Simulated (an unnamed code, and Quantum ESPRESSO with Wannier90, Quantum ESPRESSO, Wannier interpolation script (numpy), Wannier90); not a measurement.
## Do two codes agree on the Hall response of Fe?

The same cell of Fe goes through two programs. Which numbers are robust?

Program: unnamed code, and Quantum ESPRESSO with Wannier90. Level of theory: PBEsol, plane waves, spinors with spin–orbit coupling; Wannier interpolation. Results are calculated unless marked as measured.

### Step 1. The structure

The structure is orthorhombic, space group Fmmm (No. 69). Conventional cell: a = 3.400 Å, b = 3.452 Å, c = 3.710 Å, α = 90.00°, β = 90.00°, γ = 90.00°. Nearest to Fe lie 12 Fe at 2.42 to 2.53 Å.

The cell is taken from the Materials Project. This is not the structure that the element takes at ambient conditions.

### Step 2. The state with spin–orbit coupling, the unnamed code

Anomalous and spin Hall currents need spin–orbit coupling here, so the states are spinors from the start. The run fixes the density and the energy scale for the windows of the Wannier step. With the coupling on, the direction of the moments lowers the symmetry and decides which components may be finite. A path through the zone is solved too, as a test for the model.

Starting order: parallel moments, majority spin along (0.00, 0.00, 1.00).

Input file input.yaml:

```yaml
crystal:
  lattice:
    - [1.7000753688, -1.7262356591, 0.0]
    - [1.7000753688, 1.7262356591, 0.0]
    - [0.0, 0.0, 3.7097032485]
  atoms:
    - { symbol: Fe, position: [0.5, 0.5, 0.5], spin: 2.8, spin_axis: [0.0, 0.0, 1.0] }
    - { symbol: Fe, position: [0.0, 0.0, 0.0], spin: 2.8, spin_axis: [0.0, 0.0, 1.0] }
kpoints:
  mp_grid: { grid: [9, 9, 6] }
  band_path:
    path:
      - [0.0, 0.0, 0.0]
      - [-0.5, 0.5, 0.0]
      - [-0.2824614287, 0.7175385713, 0.0]
      - [0.2824614287, 0.2824614287, 1.0]
      - [0.0, 0.0, 1.0]
      - [-0.2912211874, 0.2912211874, 1.0]
    npoints: 15
scf:
  occupations: { method: fermi_dirac, width: 0.05 }
  n_extra_bands: 22
  max_iter: 120
hamiltonian:
  xc: pbesol
  pseudopotentials: { kind: nc_fr }
magnetization:
  noncollinear: true
  spin_orbit: true
basis:
  ecutwfc: 980.0
output:
  write_bands: true
  eigenvalues: true
checkpoint:
  write: ck
```

Launch:

```bash
$ dft run input.yaml --threads 2 --pin off --max-ram 6144MiB --backend cpu --events-out ev --progress --plain --runs-dir out
```

Numbers of over 12 decimals in the logs are rounded to 6 here.

The log of the run:

```text
Warning: basis.ecutwfc = 980 eV is below the records' recommended 1224.512381 eV, and the density's cutoff is lower with it unless basis.ecutrho_ratio is high enough to keep the records' density cutoff: compare with a run at a higher cutoff
scf.n_extra_bands = 22 over 32 filled bands (N_el = 32.0): the run solves 54 bands
Engine: dft, aarch64-unknown-linux-gnu
Pseudopotentials: kind: nc_fr
[...]
k-point 0: bands = [... 28 lower, 19.0746, 19.4530, 19.4685, 19.5736, 19.6268, 20.5313, 20.9323, 21.2087, ... 18 higher]
  k-point 1: bands = [... 28 lower, 19.0235, 19.2557, 19.3641, 19.6166, 19.7127, 19.7635, 20.3392, 20.3671, ... 18 higher]
  k-point 2: bands = [... 28 lower, 18.5735, 18.7707, 18.8626, 18.9064, 19.3378, 19.8351, 20.0163, 20.1399, ... 18 higher]
  k-point 99: bands = [... 28 lower, 18.2197, 18.2197, 19.8108, 19.8108, 20.6537, 20.6537, 22.0918, 22.0918, ... 18 higher]
[key lines of the parts left out:]
SCF converged after 14 iterations
Magnetization: |M| = 4.6314 μB,  M = (-0.0000, +0.0000, +4.6314) μB
Free energy (F): -6813.183684 eV
Fermi energy:    19.470360 eV
```

Run time: 1.7 min. Hardware: 2 threads of Arm Neoverse V1, shared host; peak memory 0.68 GiB; 3.4 min of CPU time.

Read from the output:

```
Fermi energy  : 19.47 eV
magnetization : 4.631 μB
```

The run ends ferromagnetic, in the typed pattern.

The cutoff lies under the one recommended for these potentials, to save time; total energies need not be converged at it.

### Step 3. Overlaps and projections

Hall sums need up to millions of k-points, far too many to solve directly. Wannier functions carry the Hamiltonian from a coarse mesh to any point. States in the frozen window are kept exactly on the mesh, and the wide outer window gives the s and p orbitals states to project on.

Trial orbitals: Fe 4s, Fe 4p and Fe 3d (36 spinor functions). The windows are counted from the Fermi energy of the run before: outer to 48.0 eV above it, frozen to 3.0 eV.

input.yaml, the sections that differ from step 2:

```yaml
kpoints:
  mp_grid: { grid: [9, 9, 6] }
checkpoint:
  read: ck
  post_process_only: true
output:
  wannier:
    kmesh: [6, 6, 4]
    projections:
      - { species: Fe, l: s, shell: 4 }
      - { species: Fe, l: p, shell: 4 }
      - { species: Fe, l: d, shell: 3 }
    seedname: w
    disentanglement:
      window: [10.41, 67.47]
      frozen_window: [10.41, 22.47]
      conv_tol: 1.0e-07
      mix: 0.5
    minimise: true
    conv_tol: 1.0e-05
    max_iter: 1500
    write_tb: true
    ahc: { kmesh: [18, 18, 12], sigma_tolerance_s_per_cm: 10.0 }
# crystal, scf, hamiltonian, magnetization, basis: as in step 2
```

The log of the run:

```text
[...]
Fe: the file doesn't list 4p, so it is added from the neutral free atom
[...]
Crystal: 2 atoms, lattice volume = 21.774 Å³
Basis set: ecut = 980 eV, 1515 PW (Γ)
Bands: 54, of which v1, the nominal top of the filled ones, is band 32 counted from 1 (31 counted from 0)
Symmetry: 8 space group operations + 8 with time reversal
[...]
k-points: 100 of 486 (time reversal used)
[...]
WARN: <dir> 6712 periodic images of 6712 elements of H(R) lie 4.88e-4 to 1.95e-3 Å beyond their element's nearest image, near the 9.77e-4 Å window within which an element is shared among its images; whether they share it moves the interpolated H(k) by 6.0e-2 eV (Frobenius norm, root mean square over the Brillouin zone); at the model's own mesh points H(k) does not change
[key lines of the parts left out:]
Magnetization: |M| = 4.6314 μB,  M = (-0.0000, -0.0000, +4.6314) μB
Free energy (F): -6813.183684 eV
Fermi energy:    19.470360 eV
```

The job ended after 13 min (2 threads; peak memory 1.7 GiB; 25 min of CPU time).

Numbers from this step:

```yaml
gauge_invariant_spread: 21.24 Å²
total_spread: 27.17 Å²
line_searches_of_the_spread: 61
subspace_iterations: 87
mean_miss_of_frozen_states_between_mesh_points: 0.004553 eV
```

The run warns that some states missed the solver's threshold; the test on the path below shows whether that reached the model.

### Step 4. Interpolation on dense meshes

The Berry curvature peaks sharply where spin–orbit coupling splits states near the Fermi energy, so the sum is repeated on finer meshes, and a temperature smooths the occupation step.

A script picks the subspace from the projections, lowers the spread by a short descent, and takes spin and orbital operators from the orthonormalised projections. Pairs of states closer than 0.02 eV are damped in the spin and orbital sums (the key broadening serves the optics alone). Meshes are rounded to multiples of the Wannier mesh, and the results are averaged over the point group, which imposes its zeros and equalities. The tops of the windows are set anew from the energies on the Wannier mesh. The key l_leaves_out drops the listed p shells from the orbital operator. Vectors are given as (σ_yz, σ_zx, σ_xy). The axis is that of the majority spin, which the programs print as a positive magnetization (up less down electrons); the magnetic moment of electrons points against their spin, so papers that count along it give the other sign.

Input file berry.in:

```
seed = w
model = projections
fermi_energy = 19.47036
temperature = 300
threads = 2
electrons = 16
moments = -0.000 0.000 2.300  0.000 0.000 2.301
meshes = 18 18 12  36 36 24  54 54 36
reduce_mesh = true
outer_window = 10.41 67.07
frozen_window = 10.41 22.47
subspace_iterations = 15
spread_steps = 150
start = atomic
l_leaves_out = 3 4  # p shells of the metals
broadening = 0.1
plane = -0.5 -0.0 -0.5  1 0 0  0 0 1
plane_points = 61
node_window = 0.2
node_mesh = 14
tight_binding_limit = true
bands_file = bands.tsv
path = 0 0 0  -0.5 0.5 0  -0.28246143 0.71753857 0  0.28246143 0.28246143 1  0 0 1  -0.29122119 0.29122119 1
check_window = 1.5
```

Launch:

```bash
$ python berry.py berry.in
```

The log of the run:

```text
Wannier interpolation of Berry-phase quantities

 bands 86, functions 36, k-points 144 (6 6 4), neighbours 8
 states in the outer window: 52 to 69; frozen: 20 to 24
 subspace: Omega_I = 21.4343 A^2 after 15 iterations; least singular value of the projections 6.04e-02; spread descent 19 steps; share on the trial orbitals 0.9907
 total spread 34.9535 A^2
   n      centre (A)                     spread (A^2)
   1    1.7001    0.0000    1.8549     1.3959
   2    1.7001    0.0000    1.8549     1.4285
   3    0.0000    0.0000    0.0000     1.3959
   4    0.0000    0.0000    0.0000     1.4285
   5    1.7001    0.0000    1.8549     1.6123
   6    1.7001    0.0000    1.8549     1.6752
[...]
sums are averaged over 8 operations of the point group (4 with time reversal)
 Fermi level of the model for 16 electrons at 300 K: 19.4647 eV (-6 meV from the typed one)

 bands on the path within 1.5 eV of the Fermi level: miss against the run's own, r.m.s. 14.4 meV, largest 136 meV (1303 levels)
 model ready after 19 s

 anomalous Hall conductivity at the Fermi level (S/cm)
   mesh            T = 0: yz          zx          xy    |  T: yz          zx          xy       seconds   points summed
   18   18   12          0.0         0.0     -1223.7  |         0.0         0.0     -1336.9       6.0      3888
   36   36   24          0.0         0.0     -1363.4  |         0.0         0.0     -1479.5      11.1      7488
   54   54   36          0.0         0.0     -1352.9  |         0.0         0.0     -1468.6      26.8     18000
 mesh 18 18 12: spin Hall z:xy x:yz y:zx    -234.1    1415.3     790.5; orbital    2115.2    1690.7    2512.5; Nernst   0.000   0.000  -5.626
 mesh 36 36 24: spin Hall z:xy x:yz y:zx    -288.9    2023.8     441.8; orbital    2116.3    1667.5    2503.0; Nernst   0.000   0.000  -4.118
 mesh 54 54 36: spin Hall z:xy x:yz y:zx    -258.9    1775.6     534.9; orbital    2152.9    1607.9    2502.7; Nernst   0.000   0.000  -3.314
 without the off-diagonal position elements, mesh 36 36 24, at T:         0.0         0.0     -1474.8
 largest part removed by the averaging on the shifted mesh 18 18 12 (noise of model and mesh): ahc 25, shc 394, ohc 98

 at the Fermi level, T = 300 K: states below 15.995, density of states 2.292 /eV a cell
 anomalous Nernst conductivity yz zx xy (A/(m K)):     0.000     0.000    -3.314
 plasma energies xx yy zz (eV):    6.415    6.488    6.151
 spin moment of the model (muB):    0.000    0.000    4.624
 orbital moment about the atoms (muB):   0.0000   0.0000   0.1243
 spin Hall conductivity ((hbar/e) S/cm); rows current, columns field
   x         0.0        0.0        0.0
             0.0        0.0     1775.6
             0.0     -558.9        0.0
   y         0.0        0.0    -1469.1
             0.0        0.0        0.0
           534.9        0.0        0.0
   z         0.0     -258.9        0.0
           248.0        0.0        0.0
             0.0        0.0        0.0
 orbital (atom-centred) Hall conductivity ((hbar/e) S/cm); rows current, columns field
   x         0.0        0.0        0.0
             0.0        0.0     1607.9
             0.0    -2493.9        0.0
   y         0.0        0.0    -1691.2
             0.0        0.0        0.0
          2502.7        0.0        0.0
   z         0.0     2152.9        0.0
         -2252.5        0.0        0.0
             0.0        0.0        0.0
[...]
curvature map on 61 x 61 points: largest |Omega| x y z (A^2)       49.8       48.6      258.3

 touching points of neighbouring bands within 0.2 eV: 40 found (6 s; the search isn't exhaustive)
    k (fractional)              lower band  E-EF (eV)  Chern number
  -0.3191   0.4894  -0.5000       15      -0.024 line or unresolved
   0.4894  -0.3191  -0.5000       15      -0.024 line or unresolved
  -0.4895   0.3167  -0.5000       15      -0.030 line or unresolved
   0.3167  -0.4895  -0.5000       15      -0.030 line or unresolved
   0.0137  -0.4883  -0.4203       15      -0.137 line or unresolved
  -0.4883   0.0137  -0.4203       15      -0.137 line or unresolved
  -0.4178   0.3772  -0.2768       15       0.051 line or unresolved
   0.3772  -0.4178  -0.2768       15       0.051 line or unresolved
   0.0049  -0.4880   0.4585       15      -0.007 line or unresolved
  -0.4880   0.0049   0.4585       15      -0.007 line or unresolved
  -0.4855  -0.0010  -0.4916       16       0.039 line or unresolved
  -0.0010  -0.4855  -0.4916       16       0.039 line or unresolved
  -0.4287  -0.3469  -0.0545       13      -0.192 line or unresolved
  -0.3469  -0.4287  -0.0545       13      -0.192 line or unresolved
   0.3675   0.2260   0.0000       16       0.022 line or unresolved
   0.2260   0.3675   0.0000       16       0.022 line or unresolved
   0.3692  -0.4919   0.1749       13       0.100 line or unresolved
  -0.4919   0.3692   0.1749       13       0.100 line or unresolved
   0.4758  -0.0136   0.5000       15      -0.009 line or unresolved
  -0.0136   0.4758  -0.5000       15      -0.009 line or unresolved
   0.0871   0.0655  -0.0527       15      -0.028 line or unresolved
  -0.1353  -0.1998   0.0863       16      -0.116 line or unresolved
  -0.1998  -0.1353   0.0863       16      -0.116 line or unresolved
   0.3736  -0.4944  -0.1867       13       0.125 line or unresolved
  -0.4944   0.3736  -0.1867       13       0.125 line or unresolved
  -0.1333  -0.0624   0.0042       17       0.197 line or unresolved
  -0.0624  -0.1333   0.0042       17       0.197 line or unresolved
   0.4238   0.4512  -0.2879       13       0.035 line or unresolved
   0.0768   0.0779   0.1630       17       0.185 line or unresolved
   0.0910  -0.1319   0.1541       16      -0.107 line or unresolved
  -0.1319   0.0910   0.1541       16      -0.107 line or unresolved
   0.0098  -0.0506   0.0828       15       0.014 line or unresolved
  -0.0506   0.0098   0.0828       15       0.014 line or unresolved
   0.4424   0.4388   0.2920       13       0.023 line or unresolved
  -0.2047   0.1504   0.0906       16      -0.043 line or unresolved
   0.1504  -0.2047   0.0906       16      -0.043 line or unresolved
   0.1474   0.0184   0.1509       16      -0.105 line or unresolved
   0.0184   0.1474   0.1509       16      -0.105 line or unresolved
   0.0840  -0.1319   0.0000       16       0.049 line or unresolved
  -0.1319   0.0840   0.0000       16       0.049 line or unresolved

 done after 83 s
```

It took 83 s on 2 threads; peak memory 0.69 GiB.

The model follows the run's bands within 1.5 eV of the Fermi energy to 14 meV r.m.s. and 136 meV at worst, inside the 50 and 400 meV that were set as limits.

On the meshes from coarse to fine the Hall conductivity along the spin axis at 300 K reads -1337, -1480 and -1469 S/cm. The last step changes it by under 1 %, so at the Fermi energy the sum has settled for this model.

On the meshes from coarse to fine the spin Hall component z:xy at 300 K reads -234, -289 and -259 (hbar/e) S/cm. The last step changes it by about 12 %, so the sum is not converged.

T = 300 K, mesh [54, 54, 36]. Anomalous Hall conductivity, xy against shift of the Fermi energy, zero at the neutral filling:

| shift of the Fermi energy (eV) | anomalous Hall conductivity, xy (S/cm) |
| --- | --- |
| -1.50 | -305 |
| -1.35 | 156 |
| -1.20 | 10.7 |
| -1.05 | -402 |
| -0.95 | -620 |
| -0.80 | -518 |
| -0.65 | -1059 |
| -0.50 | -1302 |
| -0.35 | -1104 |
| -0.20 | -1187 |
| -0.05 | -1695 |
| 0.00 | -1469 |
| 0.05 | -1261 |
| 0.20 | -961 |
| 0.35 | -776 |
| 0.50 | -775 |
| 0.65 | -551 |
| 0.80 | -442 |
| 0.95 | -258 |
| 1.05 | -227 |
| 1.20 | -205 |
| 1.35 | -451 |
| 1.50 | -596 |

T = 300 K, mesh [54, 54, 36]. Table of spin Hall conductivity, z:xy by shift of the Fermi energy, zero at the neutral filling:

shift of the Fermi energy (eV), spin Hall conductivity, z:xy ((hbar/e) S/cm) and a bar from the least value:
```
    -1.50       -246 #######
    -1.40       -376 ###
    -1.35       -484 
    -1.25       -367 ###
    -1.20       -276 ######
    -1.10       -131 ###########
    -1.00         22 ###############
    -0.95         46 ################
    -0.85         62 ################
    -0.75        156 ###################
    -0.70        217 #####################
    -0.60        324 ########################
    -0.55        274 #######################
    -0.45        323 ########################
    -0.35        522 ##############################
    -0.30        496 #############################
    -0.20        251 ######################
    -0.10       -200 ########
    -0.05       -252 #######
     0.00       -259 #######
     0.05       -317 #####
     0.10       -360 ####
     0.20       -300 #####
     0.30       -226 ########
     0.35       -208 ########
     0.45       -192 #########
     0.55       -163 ##########
     0.60       -118 ###########
     0.70       -110 ###########
     0.75       -113 ###########
     0.85       -125 ###########
     0.95        -94 ############
     1.00        -92 ############
     1.10        -70 ############
     1.20        -74 ############
     1.25        -65 #############
     1.35        -84 ############
     1.40       -130 ###########
     1.50       -226 ########
```

### Step 5. SCF on spinors, Quantum ESPRESSO

The second program starts from the same cell and the same pattern of moments (typed as fractions of the valence charge, somewhat larger).

Starting order: parallel moments, majority spin along (0.00, 0.00, 1.00).

Input file scf.in:

```
&control
  calculation = 'scf', prefix = 'w', outdir = './tmp', pseudo_dir = './pseudo'
/
&system
  ibrav = 0, nat = 2, ntyp = 1
  ecutwfc = 77
  occupations = 'smearing', smearing = 'fd', degauss = 0.003675
  nbnd = 55
  noncolin = .true., lspinorb = .true.
  starting_magnetization(1) = 0.262, angle1(1) = 0.0000, angle2(1) = 0.0000
/
&electrons
  conv_thr = 1e-09, mixing_beta = 0.4, mixing_mode = 'plain', electron_maxstep = 100
/
CELL_PARAMETERS angstrom
 1.70007537 -1.72623566 0.00000000
 1.70007537 1.72623566 0.00000000
 0.00000000 0.00000000 3.70970325
ATOMIC_SPECIES
 Fe 1.0 Fe.upf
ATOMIC_POSITIONS crystal
 Fe 0.50000000 0.50000000 0.50000000
 Fe 0.00000000 0.00000000 0.00000000
K_POINTS automatic
 9 9 6 0 0 0
```

Launch:

```bash
$ OMP_NUM_THREADS=1 mpirun -n 2 pw.x -nk 2 -in scf.in > scf.out
```

The log of the run:

```text
[excerpt: banner, timings and solver notes left out]
Program PWSCF v.7.5 starts
     bravais-lattice index     =            0
     lattice parameter (alat)  =       4.5785  a.u.
     unit-cell volume          =     146.9380 (a.u.)^3
     number of atoms/cell      =            2
     number of atomic types    =            1
     number of electrons       =        32.00
     number of Kohn-Sham states=           55
[...]
Called by *egterg:
     Called by h_psi:
     General routines
     Parallel routines
=------------------------------------------------------------------------------=
   JOB DONE.
=------------------------------------------------------------------------------=
=------------------------------------------------------------------------------=
   JOB DONE.
=------------------------------------------------------------------------------=
[key lines of the parts left out:]
total magnetization       =     0.00    -0.00     4.63 Bohr mag/cell
!    total energy              =    -500.77732324 Ry
the Fermi energy is    19.4722 ev
convergence has been achieved in  13 iterations
```

Numbers from this step:

```
Fermi energy           : 19.47 eV
magnetization          : 0, 0, 4.63 μB
absolute magnetization : 4.78 μB
```

The run ends ferromagnetic, in the typed pattern.

(Continued in part 2 of 2.)

[Logs and program files are shortened in this print: banners, set-up blocks, solver, clock and traceback lines can be left out without a mark of their own.]

[Logs are printed without paths, hosts, clocks, repeated set-up lines and the standing remarks that a program may print on its own settings, such as how far it seeks lower states.]

[Hosts, paths, dates, database ids (printed as entryN), source tags and the programs' standing remarks are cut or masked in the printed files.]

[Where a cell is said to come from a database of computed structures, the database is the Materials Project.]

[Lattice constants of own cells that a recipe calls measured were typed without a cited source.]
